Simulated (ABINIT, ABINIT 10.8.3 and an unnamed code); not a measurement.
# Do two plane-wave codes agree on BeTe (F-43m)?

Aim: repeat a many-body step on BeTe (F-43m) in a second program.

Main program and level: ABINIT 10.8.3 and the unnamed code; PBE and many-body steps on it, plane waves.

### 1. The structure

The structure is cubic, space group F-43m (No. 216). The conventional cell has a = 5.663 Å, b = 5.663 Å, c = 5.663 Å, α = 90.00°, β = 90.00°, γ = 90.00°. Be has 4 Te at 2.45 Å nearest. Nearest to Te lie 4 Be at 2.45 Å. Farther neighbours and most contacts between anions are not listed.

As a file:

```cif
data_structure
_symmetry_space_group_name_H-M 'P 1'
_symmetry_Int_Tables_number 1
_cell_length_a 4.0043
_cell_length_b 4.0043
_cell_length_c 4.0043
_cell_angle_alpha 60.000
_cell_angle_beta 60.000
_cell_angle_gamma 60.000
_cell_volume 45.40
loop_
_atom_site_label
_atom_site_type_symbol
_atom_site_fract_x
_atom_site_fract_y
_atom_site_fract_z
_atom_site_occupancy
Be1 Be 0.00000 0.00000 0.00000 1
Te2 Te 0.75000 0.75000 0.75000 1
```

The cell and positions are those that the Materials Project relaxed with its own functionals (PBE, PBE+U or r2SCAN), kept fixed. Spin-orbit coupling is left out unless a step names it.

### 2. Empty states on the mesh, 6×6×6 mesh, 429 bands

This step: ABINIT 10.8.3; DFT, PBE, plane waves, norm-conserving pseudopotentials.

The sums over transitions need many empty states on a uniform mesh; this step solves for them.

run.abi reads:

```
acell 3*1.0 Angstrom
rprim 
  -0.000000000000 2.831458787600 2.831458787600
  2.831458787600 0.000000000000 2.831458787600
  2.831458787600 2.831458787600 0.000000000000
ntypat 2
znucl 4 52
natom 2
typat 1 2
xred 
  0.000000000000 0.000000000000 0.000000000000
  0.750000000000 0.750000000000 0.750000000000
pp_dirpath "pseudos"
pseudos "Be.upf, Te.upf"
ecut 49
ngkpt 6 6 6
nshiftk 1
shiftk 0 0 0
kptopt 1
chksymbreak 0
irdden 1
istwfk *1
nband 429
prtvol 0
optdriver 6
gwr_task "HDIAGO"
paral_kgb 0
occopt 1
indata_prefix "in"
outdata_prefix "out"
tmpdata_prefix "tmp"
```

Launch:

```
OMP_NUM_THREADS=1 mpirun -n 8 abinit run.abi > log
```

What it wrote:

```text
.Version 10.8.3 of ABINIT. v10.8.2 released Aug 2026.

 Symmetries : space group F-4 3 m (#216); Bravais cF (face-center cubic)
[... echo of the input left out ...]
== DATASET  1 ==================================================================
-   mpi_nproc: 8, omp_nthreads: 1 (-1 if OMP is not activated)

--- !DatasetInfo
iteration_state: {dtset: 1, }
dimensions: {natom: 2, nkpt: 16, mband: 429, nsppol: 1, nspinor: 1, nspden: 1, mpw: 5040, }
cutoff_energies: {ecut:  49.0, pawecutdg:  -1.0, }
[...]
Indirect band gap semiconductor
 Fundamental gap:     2.027 (eV)
   VBM:     5.603 (eV) at k: [ 0.0000E+00,  0.0000E+00,  0.0000E+00]
   CBM:     7.630 (eV) at k: [ 5.0000E-01,  5.0000E-01,  0.0000E+00]
 Direct gap:         3.644 (eV) at k: [ 0.0000E+00,  0.0000E+00,  0.0000E+00]

== END DATASET(S) ==============================================================
================================================================================

 -outvars: echo values of variables after computation  --------
           etotal      0.0000000000E+00
            nband         429
             nkpt          16
          spgroup         216
 [... the other variables as echoed above ...]

 Calculation completed.
```

Wall time 4.9 min (8 MPI ranks of Arm Neoverse N1, shared host); peak memory 11 GiB.

Numbers from this step:

```yaml
gap: 2.027 eV
k_of_the_valence_top: 0, 0, 0
k_of_the_conduction_bottom: 0.5, 0.5, 0
least_direct_gap: 3.644 eV
k_points_computed: 16
lowest_point_of_the_top_converged_band_above_the_valence_top: 236.4111 eV
```

On this mesh the gap is 2.027 eV.

The density comes from a self-consistent run that is not shown.

### 3. Screening, 6×6×6 mesh, 180 bands, screening to 212.2 eV

The RPA dielectric matrix is built and inverted for each q.

This step: RPA screening on PBE, plane waves, norm-conserving pseudopotentials.

run.abi: that of step 2 with these lines changed.

```diff
@@ -20,10 +20,11 @@
 chksymbreak 0
-irdden 1
 istwfk *1
-nband 429
-prtvol 0
-optdriver 6
-gwr_task "HDIAGO"
-paral_kgb 0
 occopt 1
+irdwfk 1
+optdriver 3
+nband 180
+ecuteps 7.8
+inclvkb 2
+awtr 1
+symchi 1
 indata_prefix "in"
```

What it wrote:

```text
.Version 10.8.3 of ABINIT. v10.8.2 released Aug 2026.

 Symmetries : space group F-4 3 m (#216); Bravais cF (face-center cubic)
[... echo of the input left out ...]
== DATASET  1 ==================================================================
-   mpi_nproc: 8, omp_nthreads: 1 (-1 if OMP is not activated)

--- !DatasetInfo
iteration_state: {dtset: 1, }
dimensions: {natom: 2, nkpt: 16, mband: 180, nsppol: 1, nspinor: 1, nspden: 1, mpw: 5040, }
cutoff_energies: {ecut:  49.0, pawecutdg:  -1.0, }
electrons: {nelect:   2.80000000E+01, charge:   0.00000000E+00, occopt:   1.00000000E+00, tsmear:   1.00000000E-02, }

 SCREENING: Calculation of the susceptibility and dielectric matrices

 Based on a program developped by R.W. Godby, V. Olevano, G. Onida, and L. Reining.
 Incorporated in ABINIT by V. Olevano, G.-M. Rignanese, and M. Torrent.
.Using double precision arithmetic ; gwpc =  8

[... cell and pseudopotentials left out ...]
--------------------------------------------------------------------------------

 ==== K-mesh for the wavefunctions ====
 Number of points in the irreducible wedge :    16
[... list of points left out ...]
 Together with 24 symmetry operations and time-reversal symmetry
 yields   216 points in the full Brillouin Zone.

 ==== Q-mesh for the screening function ====
 Number of points in the irreducible wedge :    16
[... list of points left out ...]
 Together with 24 symmetry operations and time-reversal symmetry
 yields   216 points in the full Brillouin Zone.

 setmesh: FFT mesh size selected  =    36x   36x   36
          total number of points  =        46656

 vcoul_init : cutoff-mode = AUXILIARY_FUNCTION
 q-points for optical limit:   1
     1)      0.000010    0.000020    0.000030

- screening: taking advantage of time-reversal symmetry
- Maximum band index for partially occupied states nbvw = 14
- Remaining bands to be divided among processors   nbcw = 166
- Number of bands treated by each node ~20

 Number of electrons calculated from density =   28.0000; Expected =   28.0000
 average of density, n =  0.091390
 r_s =    1.3772
 omega_plasma =   29.1612 [eV]

 calculating chi0 at frequencies [eV] :
  1    0.000000E+00    0.000000E+00
  2    0.000000E+00    2.916124E+01

--------------------------------------------------------------------------------
  q-point number  1        q = ( 0.000000, 0.000000, 0.000000) [r.l.u.]
--------------------------------------------------------------------------------
[... chi0 elements left out ...]
 For q-point:  0.000010 0.000020 0.000030
  dielectric constant =   7.3312
  dielectric constant without local fields =   8.4843

  Average fulfillment of the sum rule on Im[epsilon] for q-point    1 :     73.99  [%]
[... wings left out ...]
  q-point number  2        q = ( 0.166667, 0.000000, 0.000000) [r.l.u.]
--------------------------------------------------------------------------------
[... chi0 elements left out ...]
  Average fulfillment of the sum rule on Im[epsilon] for q-point    2 :     82.50  [%]

 [... 14 further q-points ...]
```

Wall time 17 min (8 MPI ranks); peak memory 4.6 GiB.

This step gave:

| Item | Value |
| --- | --- |
| ε∞ with local fields, on this mesh, along the program's q direction | 7.331 |
| the same without local fields | 8.484 |
| plasma frequency | 29.16 eV |
| plane waves in the screening matrix | 331 |

Local fields lower ε∞ by 14 %.

### 4. ABINIT, norm-conserving, Godby-Needs plasmon pole

The self-energy is evaluated for the states that the input lists, and the levels follow from it, in one-shot runs by the linearised quasiparticle equation.

This step: G0W0 on PBE, plane waves, norm-conserving pseudopotentials.

run.abi: that of step 3 with these lines changed.

```diff
@@ -23,8 +23,17 @@
 irdwfk 1
-optdriver 3
+optdriver 4
 nband 180
+gwcalctyp 0
+ecutsigx 49
+symsigma 1
+nkptgw 2
+kptgw 
+  0.0000000000 0.0000000000 0.0000000000
+  0.5000000000 0.5000000000 0.0000000000
+bdgw 
+  12 17
+  13 16
 ecuteps 7.8
-inclvkb 2
-awtr 1
-symchi 1
+irdscr 1
+ppmodel 1
 indata_prefix "in"
```

What it wrote:

```text
.Version 10.8.3 of ABINIT. v10.8.2 released Aug 2026.

 Symmetries : space group F-4 3 m (#216); Bravais cF (face-center cubic)
[... echo of the input left out ...]
== DATASET  1 ==================================================================
-   mpi_nproc: 8, omp_nthreads: 1 (-1 if OMP is not activated)

--- !DatasetInfo
iteration_state: {dtset: 1, }
dimensions: {natom: 2, nkpt: 16, mband: 180, nsppol: 1, nspinor: 1, nspden: 1, mpw: 5040, }
cutoff_energies: {ecut:  49.0, pawecutdg:  -1.0, }
electrons: {nelect:   2.80000000E+01, charge:   0.00000000E+00, occopt:   1.00000000E+00, tsmear:   1.00000000E-02, }

 SIGMA: Calculation of the GW corrections

 Based on a program developped by R.W. Godby, V. Olevano, G. Onida, and L. Reining.
 Incorporated in ABINIT by V. Olevano, G.-M. Rignanese, and M. Torrent.
.Using double precision arithmetic ; gwpc =  8

[... cell and pseudopotentials left out ...]
--------------------------------------------------------------------------------

 ==== K-mesh for the wavefunctions ====
 Number of points in the irreducible wedge :    16
[... list of points left out ...]
 Together with 24 symmetry operations and time-reversal symmetry
 yields   216 points in the full Brillouin Zone.

 ==== Q-mesh for screening function ====
 Number of points in the irreducible wedge :    16
[... list of points left out ...]
 Together with 24 symmetry operations and time-reversal symmetry
 yields   216 points in the full Brillouin Zone.

 vcoul_init : cutoff-mode = AUXILIARY_FUNCTION
 q-points for optical limit:   1
     1)      0.000010    0.000020    0.000030
 setmesh: FFT mesh size selected  =    48x   48x   48
          total number of points  =       110592

 Number of electrons calculated from density =   28.0000; Expected =   28.0000
 average of density, n =  0.091390
 r_s =    1.3772
 omega_plasma =   29.1612 [eV]

 === KS Band Gaps ===
  >>>> For spin  1
   Minimum direct gap =   3.6438 [eV], located at k-point      :   0.0000  0.0000  0.0000
   Fundamental gap    =   2.0272 [eV], Top of valence bands at :   0.0000  0.0000  0.0000
                                       Bottom of conduction at :   0.5000  0.5000  0.0000
 SIGMA fundamental parameters:
 PLASMON POLE MODEL  1
 number of plane-waves for SigmaX                 5029
 number of plane-waves for SigmaC and W            331
 number of plane-waves for wavefunctions          5029
 number of bands                                   180
 number of independent spin polarizations            1
 number of spinorial components                      1
 number of k-points in IBZ                          16
 number of q-points in IBZ                          16
 number of symmetry operations                      24
 number of k-points in BZ                          216
 number of q-points in BZ                          216
 number of frequencies for dSigma/dE                 9
 frequency step for dSigma/dE [eV]                0.25
 number of omega for Sigma on real axis              0
 max omega for Sigma on real axis  [eV]           0.00
 zcut for avoiding poles [eV]                     0.10

 EPSILON^-1 parameters (SCR file):
 dimension of the eps^-1 matrix on file            331
 dimension of the eps^-1 matrix used               331
 number of plane-waves for wavefunctions          5029
 number of bands                                   180
 number of q-points in IBZ                          16
 number of frequencies                               2
 number of real frequencies                          1
 number of imag frequencies                          1

 matrix elements of self-energy operator (all in [eV])

 Perturbative Calculation

--- !SelfEnergy_ee
iteration_state: {dtset: 1, }
kpoint     : [   0.000,    0.000,    0.000, ]
spin       : 1
KS_gap     :    3.644
QP_gap     :    4.727
Delta_QP_KS:    1.083
data: !SigmaeeData |
     Band     E0 <VxcDFT>   SigX SigC(E0)      Z dSigC/dE  Sig(E)    E-E0       E
       12   5.603 -13.358 -15.092   0.681   0.804  -0.244 -14.204  -0.846   4.756
       13   5.603 -13.358 -15.092   0.681   0.804  -0.244 -14.204  -0.846   4.756
       14   5.603 -13.358 -15.092   0.681   0.804  -0.244 -14.204  -0.846   4.756
       15   9.247 -10.418  -5.939  -4.185   0.803  -0.245 -10.182   0.237   9.483
       16   9.247 -10.418  -5.939  -4.185   0.803  -0.245 -10.182   0.237   9.483
       17   9.247 -10.418  -5.939  -4.185   0.803  -0.245 -10.182   0.237   9.483

--- !SelfEnergy_ee
iteration_state: {dtset: 1, }
kpoint     : [   0.500,    0.500,    0.000, ]
spin       : 1
KS_gap     :    4.605
QP_gap     :    5.616
Delta_QP_KS:    1.010
data: !SigmaeeData |
     Band     E0 <VxcDFT>   SigX SigC(E0)      Z dSigC/dE  Sig(E)    E-E0       E
       13   3.025 -11.867 -14.660   1.515   0.790  -0.266 -12.877  -1.010   2.015
       14   3.025 -11.867 -14.660   1.515   0.790  -0.266 -12.877  -1.010   2.015
       15   7.630  -8.969  -5.172  -3.797   0.817  -0.224  -8.969   0.000   7.630
       16   8.313  -9.819  -5.887  -3.842   0.811  -0.233  -9.747   0.073   8.385

== END DATASET(S) ==============================================================
================================================================================

 -outvars: echo values of variables after computation  --------
           etotal      0.0000000000E+00
            nband         180
             nkpt          16
          spgroup         216
 [... the other variables as echoed above ...]

 Calculation completed.
```

Run time: 57 s. Hardware: 8 MPI ranks; peak memory 4.1 GiB; 7.5 min of CPU time.

Numbers from this step:

```
G0W0 gap on the points computed              : 2.874 eV
starting gap on the mesh                     : 2.027 eV
k of the valence top                         : 0, 0, 0
k of the conduction bottom                   : 0.5, 0.5, 0
Z at the valence top                         : 0.804
Z at the conduction bottom                   : 0.817
least direct G0W0 gap on the computed points : 4.727 eV
```

The gap on the mesh goes from 2.03 eV to 2.87 eV, a correction of +0.85 eV.

(Continued in part 2 of 2.)

[Paths, hosts, dates, memory and timing lines, banners, echoed tables and standing remarks are left out of the program output.]

[Logs are printed without paths, hosts, clocks, repeated set-up lines and the standing remarks that a program may print on its own settings, such as how far it seeks lower states.]

[Runs of the session that timed out or met a known fault of the program may be left out.]

[Hosts, paths, dates, database ids (printed as entryN), source tags and the programs' standing remarks are cut or masked in the printed files.]

[G0W0 gaps are taken among the corrected bands and points alone; a level outside them can change the order at an edge.]

[Where the unnamed code stands beside ABINIT at settings called matched, ABINIT's density can come from a denser mesh and the files from another edition; pairs whose starting gaps differed by over 0.03 eV were left out, so agreement reads better than it is.]
